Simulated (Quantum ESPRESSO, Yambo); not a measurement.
BAs (F-43m), treated twice.

The structure is cubic, space group F-43m (No. 216). Conventional cell: a = 4.777 Å, b = 4.777 Å, c = 4.777 Å, α = 90.00°, β = 90.00°, γ = 90.00°. Nearest to B lie 4 As at 2.07 Å. As has 4 B at 2.07 Å nearest. Farther neighbours are not listed.

```xyz
2
Lattice="0.0000 2.3885 2.3885 2.3885 0.0000 2.3885 2.3885 2.3885 0.0000" Properties=species:S:1:pos:R:3 pbc="T T T"
B     0.0000    0.0000    0.0000
As    1.1942    1.1942    1.1942
```

The cell and positions come from the Crystallography Open Database and are kept as given unless a step says otherwise.

The first (Yambo, G0W0 on PBE, norm-conserving files, 4×4×4 mesh, 126 bands, screening to 210.9 eV, Godby-Needs plasmon pole) moved the gap on the mesh from 1.45 eV to 1.98 eV.

What gap does the second give (Yambo, evGW on PBE, norm-conserving files, 4×4×4 mesh, 126 bands, screening to 210.9 eV, Godby-Needs plasmon pole, carried to self-consistency)?

2.15 eV, that is +0.18 eV from the first. Updating W too weakens the screening and widens the gap further.

A denser mesh or path gives a starting gap of 1.21 eV: the GW mesh misses a band edge, so its gaps are not the fundamental one.

The 4×4×4 mesh is coarse for this cell, which bears on the long-range parts of exchange and screening.

Measured cost of this study's runs, whether or not they are used above (PBE, BAs, 2 atoms, cutoff 100 Ry), all on 4 MPI ranks of Arm Neoverse V1, shared host:

| program | run | k-mesh | bands | runs | wall time |
| --- | --- | --- | --- | --- | --- |
| Quantum ESPRESSO's pw.x | SCF | 8×8×8 | – | 1 | 11 s |
| Quantum ESPRESSO's pw.x | states at fixed density | 4×4×4 | 126 | 1 | 7.7 s |

Each time is that of one step. Some steps read the files of earlier runs, which need not all be listed here.

[Paths, hosts, dates, memory and timing lines, banners, echoed tables and standing remarks are left out of the program output.]

[Logs are printed without paths, hosts, clocks, repeated set-up lines and the standing remarks that a program may print on its own settings, such as how far it seeks lower states.]

[Runs of the session that timed out or met a known fault of the program may be left out.]

[Hosts, paths, dates, database ids (printed as entryN), source tags and the programs' standing remarks are cut or masked in the printed files.]

[This study's Quantum ESPRESSO runs used version 7.5.]
